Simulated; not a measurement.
# Charge state 0 of Li_Na in Na2WO4 (Fd-3m), part 2 of 2

One charge state (0) of a substitutional impurity in Na2WO4 (Fd-3m), run in a cell of 56 host atoms with 1 Na taken out and 1 Li put in.

Plane-wave PAW DFT, PBEsol; relaxation and single points of a defect supercell.

So far: The structure; Relaxing the atoms, PBEsol.

### 3. Levels and charges at this geometry

Level of this step: plane-wave PAW DFT, PBEsol; single point of a neutral defect supercell on the structure relaxed with PBEsol.

The relaxed structure is kept and the sampling changed to a 2×2×2 shifted mesh. This run also reports how far each state near the gap is spread.

The sampling is now a 2×2×2 shifted mesh.

q0.point/input.yaml reads:

```yaml
crystal:
  checkpoint: "../q0.relax.run"
  host: checkpoint
basis:
  ecutwfc: 420
  xc_grid: 2
hamiltonian:
  xc: pbesol
kpoints:
  mp_grid: { grid: [2, 2, 2], shift: [0.5, 0.5, 0.5] }
scf:
  occupations: { method: fermi_dirac, width: 0.01 }
  max_iter: 100
output:
  forces: true
  eigenvalues: true
  charged_corrections:
    epsilon: 2.87
    static_epsilon: 6.09
    defect_position: [0.875, 0.375, 0.625]
  eigenstates: { localisation: true }
  populations: true
  band_densities: [{ bands: [v1, v1] }, { bands: [c1, c1] }]
  write_density: true
  write_potential: true
  volumetric_format: npy
checkpoint:
  read: "../q0.relax.run"
  write: "../q0.point.run"
  compress: false
  write_wavefunctions: false
  write_every: 100000
```

Run with:

```console
$ dft run input.yaml --threads 4 --pin off --max-ram 7536MiB --backend cpu --events-out ev --progress --plain --runs-dir out
```

Numbers of over 12 decimals in the logs are rounded to 6 here.

What it wrote:

```text
[...]
crystal.checkpoint: the structure is that of <dir>, a `relax` run, at its step 13: its result, under pbesol at a charge of 0 e; 56 atoms read, 0 with a starting moment; crystal.structure_sha256 for this input is
[...]
Crystal: 56 atoms, lattice volume = 755.835 Å³
Basis set: ecut = 420 eV, 14771 PW (Γ), exchange–correlation on 128×128×128 points (8 copies of the dense FFT grid, shifted against one another)
Bands: 277, of which v1, the nominal top of the filled ones, is band 221 counted from 1 (220 counted from 0)
Symmetry: 1 space group operations
[...]
k-points: 4 of 8 (time reversal used)
[...]
Stability of the state it starts from, as read at its close in the unpolarized treatment: not read negative (Ritz values of 1 − χ₀K, real part plus size of imaginary part, from 0.81 to 1.2, by its mixing steps under no symmetry)
[...]
iter 1 solved again at ethr=5.86e-7 eV; its pass at ethr=3.10e-3 eV (dr2=2.59e-3 eV) is discarded
[...]
SCF iter   5: F=-122380.414856 eV  HF=-122380.414856 eV  |F-HF|=3.49e-10  |Δ(HF+E_count)|=   2.22e-8  Δρ=2.33e-6  dr2=3.71e-8  ethr=2.26e-11  ⟨swp⟩=9.2  Hψ=6477  notcnv=0
SCF 1 converged in 5 iterations: F = -122380.414856 eV  dr2 = 3.71e-8
[...]
SCF converged after 5 iterations
Free energy (F): -122380.414856 eV
[...]
Internal energy: -122380.414856 eV  (E = F + TS)
E sigma→0 (E₀):  -122380.414856 eV
Fermi energy:    6.877591 eV
[...]
--- Forces (eV/Å), atoms counted from 1 ---
  atom   1  Na    -0.00120719     0.00068087    -0.00049426
  atom   2  Na     0.00143168    -0.00008208     0.00175863
  atom   3  Na     0.00063025     0.00001234     0.00089341
  [... 3 atoms left out ...]
  atom   7  Na     0.00091703    -0.00128407     0.00021176
  [... 3 atoms left out ...]
  atom  11  Li    -0.00100100    -0.00336119    -0.00279564
  [... 2 atoms left out ...]
  atom  14  Na    -0.00085502     0.00056904     0.00078743
  [... 13 atoms left out ...]
  atom  28  O      0.00471873     0.00048724     0.00118089
  atom  29  O      0.00678667     0.00052771     0.00320749
  [... 9 atoms left out ...]
  atom  39  O      0.00148716     0.00000818    -0.00147092
  [... 3 atoms left out ...]
  atom  43  O     -0.00477150     0.00484614     0.00124947
  [... 3 atoms left out ...]
  atom  47  O     -0.00478261     0.00036887    -0.00244286
  [... 7 atoms left out ...]
  atom  55  O     -0.00218208     0.00127189     0.00169895
  [... 1 atom left out ...]
  max |Σ_I F_I| component: 1.26e-4 eV/Å
--- Band table (eV) ---
[...]
[... further k-points left out ...]
--- Löwdin populations: 56 sites ---
  site symbol       q [e]
     0     Na      8.2635
     1     Na      8.2645
     2     Na      8.2629
  [... 3 atoms left out ...]
     6     Na      8.2632
  [... 3 atoms left out ...]
    10     Li      2.2718
  [... 2 atoms left out ...]
    13     Na      8.2628
  [... 13 atoms left out ...]
    27      O      6.7271
    28      O      6.7373
  [... 9 atoms left out ...]
    38      O      6.7536
  [... 3 atoms left out ...]
    42      O      6.7510
  [... 3 atoms left out ...]
    46      O      6.7431
  [... 7 atoms left out ...]
    54      O      6.7250
  [... 1 atom left out ...]
  spilling = 0.004711 (of n_electrons = 442.000000)
--- Band densities, each state counted as filled ---
  window                                       electrons  max residual (eV)  cut levels
  bands: [v1, v1]                               2.000000            7.9e-10           0
  bands: [c1, c1]                               2.000000             8.3e-5           0
```

Elapsed: 54 s, on 4 threads of Arm Neoverse V1, shared host; peak memory 3.8 GiB.

Under PBEsol at a 2×2×2 shifted mesh the largest force component on this structure is 0.01 eV/Å.

From eigenstates.tsv, first k-point; energies on the run's zero. The participation number counts the atoms that a state is spread over, of 56; bands count from 0.

```tsv
spin	band	energy (eV)	occupation	participation	largest share on	share
both	215	4.159	2.00	26.0	O55	0.08
both	216	4.170	2.00	26.9	O50	0.07
both	217	4.187	2.00	26.7	O25	0.08
both	218	4.228	2.00	28.2	O29	0.07
both	219	4.236	2.00	20.7	O55	0.13
both	220	4.244	2.00	24.4	O28	0.10
both	221	9.503	0.00	14.7	W21	0.17
both	222	9.518	0.00	13.8	W19	0.21
both	223	9.534	0.00	18.3	W21	0.15
both	224	9.548	0.00	20.1	W18	0.11
both	225	9.555	0.00	17.8	W23	0.13
```

Under PBEsol at the first k-point of a 2×2×2 shifted mesh, the highest filled state is spread over 24 of 56 atoms, and the lowest empty one, 5.26 eV above it, is spread over 15 of 56 atoms.

Löwdin populations of the atoms near the centre, and their excess over far atoms of the same element, which can also hold differences between inequivalent host sites (the log counts sites from 0):

```tsv
atom	distance from the centre (Å)	electrons	excess
Li11	0.19	2.272	-
O43	2.29	6.751	0.015
O29	2.29	6.737	0.002
O47	2.30	6.743	0.008
O39	2.30	6.754	0.018
O55	2.32	6.725	-0.011
O28	2.33	6.727	-0.008
Na14	3.17	8.263	-0.001
```

Smooth density of the highest filled band in the ac plane at fractional y = 0.375, through the centre, with atoms of Na and Li and O within 0.45 Å of it.

Ten steps, logarithmic in the rise over the least value, from '0' (0.00 Å⁻³) to '9' (0.18 Å⁻³), each cell a mean:
```
00010000110000000000245542
20000001332100000001358974
20000013665310000001368985
20000014776410000000246885
10000012454210000000124653
00121001221100000000012221
02454200000000122100000000
13686410000001245310000000
13687420000001366420000000
02466420000001368631000000
01233210000000256531000000
00111000011100123210000000
00000001233210001000010000
00000002466531000000233110
00000002468752000001366431
00000001246641000001355421
00000000023320000000122110
00000000001100011110000000
01221000000000134420000000
13442100000000247631000000
14663100000000146641000000
14785200000000135531000000
13664200000000013320000000
01332100000000001100012221
```
Columns run along a (9.1 Å), rows up along c (9.1 Å). Atoms in or near the plane, at fractional coordinates: Na at (0.12, 0.37), Na at (0.63, 0.87), Na at (0.37, 0.12), Li at (0.87, 0.61), O at (0.13, 0.64), O at (0.64, 0.14), O at (0.36, 0.86), O at (0.86, 0.37), O at (0.11, 0.11), O at (0.62, 0.61), O at (0.39, 0.39), O at (0.89, 0.88).

Smooth density of the lowest empty band in the ac plane at fractional y = 0.375, through the centre, with atoms of Na and Li and O within 0.45 Å of it.

Values in units of 1e-2 Å⁻³, 13 rows by 16 columns, each cell a mean:
```
0.2 0.0 0.0 0.0 0.0 0.2 0.1 0.1 0.1 0.0 0.0 0.0 0.0 0.1 0.1 0.1
0.0 0.0 0.0 0.0 0.1 0.8 0.6 0.1 0.0 0.0 0.1 0.0 0.0 0.2 0.3 0.0
0.0 0.0 0.1 0.3 0.3 0.3 0.6 0.1 0.0 0.0 0.0 0.0 0.0 0.0 0.1 0.0
0.1 0.2 0.1 0.5 0.6 0.1 0.0 0.0 0.0 0.1 0.2 0.1 0.1 0.1 0.1 0.1
0.1 0.6 0.9 0.1 0.1 0.0 0.0 0.0 0.0 0.8 0.9 0.1 0.1 0.1 0.1 0.1
0.1 0.1 0.4 0.1 0.0 0.0 0.1 0.5 0.6 0.5 1.0 0.2 0.1 0.1 0.1 0.1
0.1 0.1 0.1 0.0 0.0 0.1 0.1 1.2 2.2 0.4 0.0 0.1 0.2 0.3 0.2 0.1
0.1 0.1 0.1 0.0 0.1 0.6 1.8 0.2 0.3 0.1 0.0 0.0 0.3 2.2 1.1 0.3
0.1 0.0 0.1 0.0 0.1 0.3 0.8 0.2 0.0 0.0 0.1 0.5 0.6 1.8 2.1 0.4
0.0 0.0 0.0 0.0 0.1 0.1 0.1 0.1 0.0 0.1 0.2 2.5 3.9 0.7 0.1 0.0
0.0 0.1 0.1 0.0 0.0 0.0 0.1 0.1 0.2 1.3 2.3 0.7 1.1 0.3 0.0 0.0
0.0 0.3 0.2 0.0 0.0 0.1 0.1 0.1 0.2 0.9 2.9 0.9 0.0 0.0 0.0 0.0
0.2 0.0 0.0 0.0 0.0 0.0 0.0 0.1 0.1 0.2 0.3 0.2 0.0 0.0 0.0 0.2
```
Columns run along a (9.1 Å), rows up along c (9.1 Å). Atoms in or near the plane, at fractional coordinates: Na at (0.12, 0.37), Na at (0.63, 0.87), Na at (0.37, 0.12), Li at (0.87, 0.61), O at (0.13, 0.64), O at (0.64, 0.14), O at (0.36, 0.86), O at (0.86, 0.37), O at (0.11, 0.11), O at (0.62, 0.61), O at (0.39, 0.39), O at (0.89, 0.88).

Electrostatic potential energy in the ac plane at fractional y = 0.375, through the centre, with atoms of Na and Li and O within 0.45 Å of it. With pseudopotentials it is smooth inside the atoms' cores, unlike the true potential.

Values in eV, 13 rows by 16 columns, each cell a mean:
```
  2   6   9  11  10   4   5   9   7  -3  -7   5  10   2 -10   0
  8   8   8   8   2 -33 -28   7   5 -31 -42  -6   8 -17 -38  -8
 11  10   7   3   1 -13  -8  10   8  -4 -11   4   9   6  -1   9
 11   4  -2   1   1   6  10  11  10   8   7   9   9   7   7   9
  8 -25 -36  -2   7   8   9   9   8 -20 -27   3   6 -12 -16   4
  9  -2  -7   8  10  10   8   4   3 -18 -23   5   7  -9 -13   4
  9   6   6   9  11   9   3   1  -1   4   9  11  10   8   7   9
  5 -23 -31  -1   9 -13 -36  -9   5   7   9  10   6 -22 -20   7
  5 -22 -30  -1   9  -4 -20   1  10   9   8   5   2 -24 -21   8
 10   7   6   8   9   8   8  10  11  10   6   1   0   4   9  11
 10  -5  -3   9   6 -12 -20   3   9  -8 -27  -6   4   6   9  10
  2 -34 -30   5   4 -30 -39  -3   9 -10 -30  -4   9   9   8   7
  1  -3   1  10   9   3   0   6   9   9   7  10  11  10   7   2
```
Columns run along a (9.1 Å; values clipped at the 3rd and 97th percentile), rows up along c (9.1 Å). Atoms in or near the plane, at fractional coordinates: Na at (0.12, 0.37), Na at (0.63, 0.87), Na at (0.37, 0.12), Li at (0.87, 0.61), O at (0.13, 0.64), O at (0.64, 0.14), O at (0.36, 0.86), O at (0.86, 0.37), O at (0.11, 0.11), O at (0.62, 0.61), O at (0.39, 0.39), O at (0.89, 0.88).

### 4. What came out

| Property | Result |
| --- | --- |
| charge | 0 |
| total moment | none, the run has no spin polarisation |
| energy gained in the first finished relaxation of this state as set up | 1.18 eV, from the randomly displaced start |
| largest displacement from the ideal sites | 0.18 Å |
| neighbours of Li11 | O 2.14, O 2.17, O 2.26, O 2.33, O 2.45, O 2.48 Å |
| move of Li11 off its site | 0.18 Å |
| highest filled state at the first k-point | spread over 24 of 56 atoms |
| lowest empty state at the first k-point | 5.26 eV above it, spread over 15 of 56 atoms |

In words: At charge 0 the cell relaxes by 1.18 eV from its start (a figure that depends in part on that start) in its first finished relaxation; after the last one (PBEsol) atoms stand up to 0.18 Å from the ideal sites; at the first k-point the highest filled state is spread over 24 of 56 atoms and the lowest empty one lies 5.26 eV above it. place-levels (PBEsol) holds charge 0 at 0 μB, and puts (+1/0) at 0.00 eV (with band filling) and (0/−1) at 5.02 eV (with band filling) above the valence top, with a gap of 4.98 eV. The energy fell by 1.180 eV from the randomly displaced start; against the sites as typed, Li11 ends farthest off, by 0.18 Å, once the mean shift is taken out. What this leaves open: PBEsol makes the gap too small and tends to spread out bound carriers; spin–orbit coupling, which can matter with heavy atoms, is left out.

[Logs are printed without paths, hosts, clocks, repeated set-up lines and the standing remarks that a program may print on its own settings, such as how far it seeks lower states.]

[Hosts, paths, dates, database ids (printed as entryN), source tags and the programs' standing remarks are cut or masked in the printed files.]

[A defect's name tells the site on which it was built; relaxed atoms can leave that site.]

[For some hosts the program warned that the k-mesh of the response run may be too coarse for force constants and the static dielectric constant; such warnings are not shown here.]
